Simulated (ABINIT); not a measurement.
# TaNbAg2O6 (P4/mmm): G0W0 with ABINIT, start to end, part 3 of 3

Wanted: ground state, empty states, screening and self-energy for TaNbAg2O6 (P4/mmm).

ABINIT 10.8.3; LDA and many-body steps on it, plane waves. Known limits of the many-body steps: not at the basis limit; d shell near the gap, gap tends to lie low; no spin-orbit coupling; coarse k mesh.

So far. Step 3 (Bands along the symmetry lines): The gap is 1.353 eV, as in the run before at this level. Step 4 (Empty states on the mesh, 2×2×1 mesh, 283 bands): On this mesh the gap is 1.353 eV.

## Step 5: Screening, 2×2×1 mesh, 259 bands, screening to 176.9 eV

The RPA dielectric matrix is built and inverted for each q.

This step: RPA screening on LDA, plane waves, norm-conserving pseudopotentials.

The input, run.abi:

```
acell 3*1.0 Angstrom
rprim 
  4.008597000000 0.000000000000 0.000000000000
  0.000000000000 4.008597000000 0.000000000000
  0.000000000000 0.000000000000 8.022233000000
ntypat 4
znucl 73 41 47 8
natom 10
typat 1 2 3 3 4 4 4 4 4 4
xred 
  0.500000000000 0.500000000000 0.500000000000
  0.500000000000 0.500000000000 0.000000000000
  0.000000000000 0.000000000000 0.750000000000
  0.000000000000 0.000000000000 0.250000000000
  0.500000000000 0.000000000000 0.000000000000
  0.500000000000 0.000000000000 0.500000000000
  0.500000000000 0.500000000000 0.748523000000
  0.500000000000 0.500000000000 0.251477000000
  0.000000000000 0.500000000000 0.000000000000
  0.000000000000 0.500000000000 0.500000000000
pp_dirpath "pseudos"
pseudos "Ta.upf, Nb.upf, Ag.upf, O.upf"
ecut 39
ngkpt 2 2 1
nshiftk 1
shiftk 0 0 0
kptopt 1
chksymbreak 0
istwfk *1
occopt 1
irdwfk 1
optdriver 3
nband 259
ecuteps 6.5
inclvkb 2
awtr 1
symchi 1
indata_prefix "in"
outdata_prefix "out"
tmpdata_prefix "tmp"
```

The run is started by

```console
$ OMP_NUM_THREADS=1 mpirun -n 4 abinit run.abi > log
```

Numbers of over 12 decimals in the logs are rounded to 6 here.

Output:

```text
.Version 10.8.3 of ABINIT. v10.8.2 released Aug 2026.

 Symmetries : space group P4/m m m (#123); Bravais tP (primitive tetrag.)
[... echo of the input left out ...]
== DATASET  1 ==================================================================
-   mpi_nproc: 4, omp_nthreads: 1 (-1 if OMP is not activated)

--- !DatasetInfo
iteration_state: {dtset: 1, }
dimensions: {natom: 10, nkpt: 3, mband: 259, nsppol: 1, nspinor: 1, nspden: 1, mpw: 10142, }
cutoff_energies: {ecut:  39.0, pawecutdg:  -1.0, }
electrons: {nelect:   1.00000000E+02, charge:   0.00000000E+00, occopt:   1.00000000E+00, tsmear:   1.00000000E-02, }

 SCREENING: Calculation of the susceptibility and dielectric matrices

 Based on a program developped by R.W. Godby, V. Olevano, G. Onida, and L. Reining.
 Incorporated in ABINIT by V. Olevano, G.-M. Rignanese, and M. Torrent.
.Using double precision arithmetic ; gwpc =  8

[... cell and pseudopotentials left out ...]
--------------------------------------------------------------------------------

 ==== K-mesh for the wavefunctions ====
 Number of points in the irreducible wedge :     3
[... list of points left out ...]
 Together with 16 symmetry operations and time-reversal symmetry
 yields     4 points in the full Brillouin Zone.

 ==== Q-mesh for the screening function ====
 Number of points in the irreducible wedge :     3
[... list of points left out ...]
 Together with 16 symmetry operations and time-reversal symmetry
 yields     4 points in the full Brillouin Zone.

 setmesh: FFT mesh size selected  =    30x   30x   60
          total number of points  =        54000

 vcoul_init : cutoff-mode = AUXILIARY_FUNCTION
 q-points for optical limit:   1
     1)      0.000010    0.000020    0.000030

- screening: taking advantage of time-reversal symmetry
- Maximum band index for partially occupied states nbvw = 50
- Remaining bands to be divided among processors   nbcw = 209
- Number of bands treated by each node ~52

 Number of electrons calculated from density =  100.0000; Expected =  100.0000
 average of density, n =  0.114954
 r_s =    1.2758
 omega_plasma =   32.7052 [eV]

 calculating chi0 at frequencies [eV] :
  1    0.000000E+00    0.000000E+00
  2    0.000000E+00    3.270523E+01

--------------------------------------------------------------------------------
  q-point number  1        q = ( 0.000000, 0.000000, 0.000000) [r.l.u.]
--------------------------------------------------------------------------------
[... chi0 elements left out ...]
 For q-point:  0.000010 0.000020 0.000030
  dielectric constant =  14.7405
  dielectric constant without local fields =  15.5593

  Average fulfillment of the sum rule on Im[epsilon] for q-point    1 :     65.58  [%]
[... wings left out ...]
  q-point number  2        q = ( 0.500000, 0.000000, 0.000000) [r.l.u.]
--------------------------------------------------------------------------------
[... chi0 elements left out ...]
  Average fulfillment of the sum rule on Im[epsilon] for q-point    2 :     67.65  [%]

 [... 1 further q-points ...]
```

Wall time 4.3 min (4 MPI ranks of Arm Neoverse N1, shared host); peak memory 2.3 GiB; 17 min of CPU time.

Numbers from this step:

| Property | Result |
| --- | --- |
| ε∞ with local fields, on this mesh, along the program's q direction | 14.74 |
| the same without local fields | 15.56 |
| plasma frequency | 32.71 eV |
| plane waves in the screening matrix | 677 |

Local fields lower ε∞ by 5 %. On a Γ-centred mesh this coarse the value itself is usually too large, while a short band sum pulls it down.

## Step 6: Self-energy, 2×2×1 mesh, 259 bands, screening to 176.9 eV

The self-energy is evaluated for the states that the input lists, and the levels follow from it, in one-shot runs by the linearised quasiparticle equation.

This step: G0W0 on LDA, plane waves, norm-conserving pseudopotentials.

run.abi: that of step 5 with these lines changed.

```diff
@@ -31,8 +31,17 @@
 irdwfk 1
-optdriver 3
+optdriver 4
 nband 259
+gwcalctyp 0
+ecutsigx 39
+symsigma 1
+nkptgw 2
+kptgw 
+  0.5000000000 0.0000000000 0.0000000000
+  0.0000000000 0.0000000000 0.0000000000
+bdgw 
+  49 52
+  49 52
 ecuteps 6.5
-inclvkb 2
-awtr 1
-symchi 1
+irdscr 1
+ppmodel 1
 indata_prefix "in"
```

Output:

```text
.Version 10.8.3 of ABINIT. v10.8.2 released Aug 2026.

 Symmetries : space group P4/m m m (#123); Bravais tP (primitive tetrag.)
[... echo of the input left out ...]
== DATASET  1 ==================================================================
-   mpi_nproc: 4, omp_nthreads: 1 (-1 if OMP is not activated)

--- !DatasetInfo
iteration_state: {dtset: 1, }
dimensions: {natom: 10, nkpt: 3, mband: 259, nsppol: 1, nspinor: 1, nspden: 1, mpw: 10142, }
cutoff_energies: {ecut:  39.0, pawecutdg:  -1.0, }
electrons: {nelect:   1.00000000E+02, charge:   0.00000000E+00, occopt:   1.00000000E+00, tsmear:   1.00000000E-02, }

 SIGMA: Calculation of the GW corrections

 Based on a program developped by R.W. Godby, V. Olevano, G. Onida, and L. Reining.
 Incorporated in ABINIT by V. Olevano, G.-M. Rignanese, and M. Torrent.
.Using double precision arithmetic ; gwpc =  8

[... cell and pseudopotentials left out ...]
--------------------------------------------------------------------------------

 ==== K-mesh for the wavefunctions ====
 Number of points in the irreducible wedge :     3
[... list of points left out ...]
 Together with 16 symmetry operations and time-reversal symmetry
 yields     4 points in the full Brillouin Zone.

 ==== Q-mesh for screening function ====
 Number of points in the irreducible wedge :     3
[... list of points left out ...]
 Together with 16 symmetry operations and time-reversal symmetry
 yields     4 points in the full Brillouin Zone.

 vcoul_init : cutoff-mode = AUXILIARY_FUNCTION
 q-points for optical limit:   1
     1)      0.000010    0.000020    0.000030
 setmesh: FFT mesh size selected  =    45x   45x   90
          total number of points  =       182250

 Number of electrons calculated from density =  100.0000; Expected =  100.0000
 average of density, n =  0.114954
 r_s =    1.2758
 omega_plasma =   32.7052 [eV]

 === KS Band Gaps ===
  >>>> For spin  1
   Minimum direct gap =   1.5427 [eV], located at k-point      :   0.0000  0.0000  0.0000
   Fundamental gap    =   1.3530 [eV], Top of valence bands at :   0.5000  0.0000  0.0000
                                       Bottom of conduction at :   0.0000  0.0000  0.0000
 SIGMA fundamental parameters:
 PLASMON POLE MODEL  1
 number of plane-waves for SigmaX                10119
 number of plane-waves for SigmaC and W            677
 number of plane-waves for wavefunctions         10119
 number of bands                                   259
 number of independent spin polarizations            1
 number of spinorial components                      1
 number of k-points in IBZ                           3
 number of q-points in IBZ                           3
 number of symmetry operations                      16
 number of k-points in BZ                            4
 number of q-points in BZ                            4
 number of frequencies for dSigma/dE                 9
 frequency step for dSigma/dE [eV]                0.25
 number of omega for Sigma on real axis              0
 max omega for Sigma on real axis  [eV]           0.00
 zcut for avoiding poles [eV]                     0.10

 EPSILON^-1 parameters (SCR file):
 dimension of the eps^-1 matrix on file            677
 dimension of the eps^-1 matrix used               677
 number of plane-waves for wavefunctions         10119
 number of bands                                   259
 number of q-points in IBZ                           3
 number of frequencies                               2
 number of real frequencies                          1
 number of imag frequencies                          1

 matrix elements of self-energy operator (all in [eV])

 Perturbative Calculation

--- !SelfEnergy_ee
iteration_state: {dtset: 1, }
kpoint     : [   0.500,    0.000,    0.000, ]
spin       : 1
KS_gap     :    1.566
QP_gap     :    2.601
Delta_QP_KS:    1.035
data: !SigmaeeData |
     Band     E0 <VxcDFT>   SigX SigC(E0)      Z dSigC/dE  Sig(E)    E-E0       E
       49   5.648 -22.907 -28.750   5.517   0.785  -0.274 -23.163  -0.256   5.392
       50   5.832 -21.305 -26.516   5.243   0.770  -0.299 -21.281   0.025   5.857
       51   7.398 -15.771  -9.536  -4.922   0.808  -0.238 -14.711   1.060   8.458
       52   9.630 -18.672 -12.544  -4.660   0.776  -0.289 -17.534   1.138  10.769

--- !SelfEnergy_ee
iteration_state: {dtset: 1, }
kpoint     : [   0.000,    0.000,    0.000, ]
spin       : 1
KS_gap     :    1.543
QP_gap     :    2.787
Delta_QP_KS:    1.244
data: !SigmaeeData |
     Band     E0 <VxcDFT>   SigX SigC(E0)      Z dSigC/dE  Sig(E)    E-E0       E
       49   5.643 -22.907 -28.755   5.517   0.786  -0.273 -23.167  -0.260   5.383
       50   5.643 -22.907 -28.755   5.517   0.786  -0.273 -23.167  -0.260   5.383
       51   7.185 -16.383 -10.292  -4.865   0.804  -0.244 -15.398   0.985   8.170
       52   7.337 -12.228  -6.863  -4.496   0.826  -0.211 -11.510   0.718   8.055

== END DATASET(S) ==============================================================
================================================================================

 -outvars: echo values of variables after computation  --------
           etotal      0.0000000000E+00
            nband         259
             nkpt           3
          spgroup         123
 [... the other variables as echoed above ...]

 Calculation completed.
```

It took 78 s on 4 MPI ranks; peak memory 1.6 GiB; 5.2 min of CPU time.

Numbers from this step:

| Property | Result |
| --- | --- |
| G0W0 gap on the points computed | 2.198 eV |
| starting gap on the mesh | 1.353 eV |
| k of the valence top | 0.5, 0, 0 |
| k of the conduction bottom | 0, 0, 0 |
| Z at the valence top | 0.77 |
| Z at the conduction bottom | 0.826 |
| least direct G0W0 gap on the computed points | 2.601 eV |

The gap on the mesh goes from 1.35 eV to 2.20 eV, a correction of +0.85 eV.

Limits: finite bands, cutoff and mesh; d shell near the gap, gap tends to lie low; no spin-orbit coupling; coarse k mesh. v1 is the top filled band, c1 the lowest empty one. Levels before and after the correction, in eV, zero at the valence-band top of each column:

|  | conduction bottom | valence top |
| --- | --- | --- |
| Kohn-Sham | 1.35 | 0.00 |
| G0W0 | 2.20 | 0.00 |

|  | level | energy (eV) |
| --- | --- | --- |
| Kohn-Sham | (0.5 0 0) v2 | -0.184 |
| Kohn-Sham | (0.5 0 0) v1 | 0.000 |
| Kohn-Sham | (0.5 0 0) c1 | 1.566 |
| Kohn-Sham | (0.5 0 0) c2 | 3.798 |
| Kohn-Sham | Γ v2-v1 | -0.190 |
| Kohn-Sham | Γ c1 | 1.353 |
| Kohn-Sham | Γ c2 | 1.505 |
| G0W0 | (0.5 0 0) v2 | -0.465 |
| G0W0 | (0.5 0 0) v1 | 0.000 |
| G0W0 | (0.5 0 0) c1 | 2.601 |
| G0W0 | (0.5 0 0) c2 | 4.912 |
| G0W0 | Γ v2-v1 | -0.474 |
| G0W0 | Γ c1 | 2.313 |
| G0W0 | Γ c2 | 2.198 |

## Step 7: Where the time went

Times are wall times on 4 MPI ranks of Arm Neoverse N1, shared host, good to a factor of about two.

| step | time | share | memory (GiB) |
| --- | --- | --- | --- |
| ground state | 12 min | 39 % | 0.68 |
| bands along the symmetry lines | 8 min | 26 % | 0.68 |
| empty states on the mesh | 5.4 min | 17 % | 0.49 |
| screening | 4.3 min | 14 % | 2.3 |
| self-energy | 78 s | 4 % | 1.6 |

## Step 8: What came out

| Quantity | Value |
| --- | --- |
| LDA gap | 1.35 eV, indirect |
| G0W0 gap on the mesh | 2.20 eV |
| GW settings | 2×2×1 mesh, 259 bands, screening to 176.9 eV, Godby-Needs plasmon pole |
| known limits | not at the basis limit; d shell near the gap, gap tends to lie low; no spin-orbit coupling; coarse k mesh |

What this shows: G0W0 moves the gap on the mesh from 1.35 eV to 2.20 eV (+0.85 eV), with Z of 0.77 and 0.83 at the edges. Local fields lower the RPA ε∞ on this mesh from 15.56 to 14.74; a Γ-centred mesh this coarse tends to raise both, most where the direct gap is narrow, while a short band sum lowers them. Only 2 of the mesh's irreducible points were corrected, so a valley elsewhere could overtake. Bands and cutoff are finite, so the gap is not at the basis limit. The miss can reach some tenths of an eV and take either sign; the mesh is an error of its own. In the G0W0 run levels were corrected at 2 k points alone, so a gap called «on the mesh» is the least over those, and an edge elsewhere would be missed. The 2×2×1 mesh is coarse for this cell, which bears on the long-range parts of exchange and screening. A d shell, filled or nearly so, lies near the gap. One-shot GW converges very slowly in bands there, not always from below, and on a semilocal start the gap tends to come out low; starts rich in exact exchange can overshoot instead. The many-body steps are scalar-relativistic: spin-orbit coupling is not in them.

[Paths, hosts, dates, memory and timing lines, banners, echoed tables and standing remarks are left out of the program output.]

[Logs are printed without paths, hosts, clocks, repeated set-up lines and the standing remarks that a program may print on its own settings, such as how far it seeks lower states.]

[Runs of the session that timed out or met a known fault of the program may be left out.]

[Hosts, paths, dates, database ids (printed as entryN), source tags and the programs' standing remarks are cut or masked in the printed files.]

[G0W0 gaps are taken among the corrected bands and points alone; a level outside them can change the order at an edge.]

[Where the unnamed code stands beside ABINIT at settings called matched, ABINIT's density can come from a denser mesh and the files from another edition; pairs whose starting gaps differed by over 0.03 eV were left out, so agreement reads better than it is.]
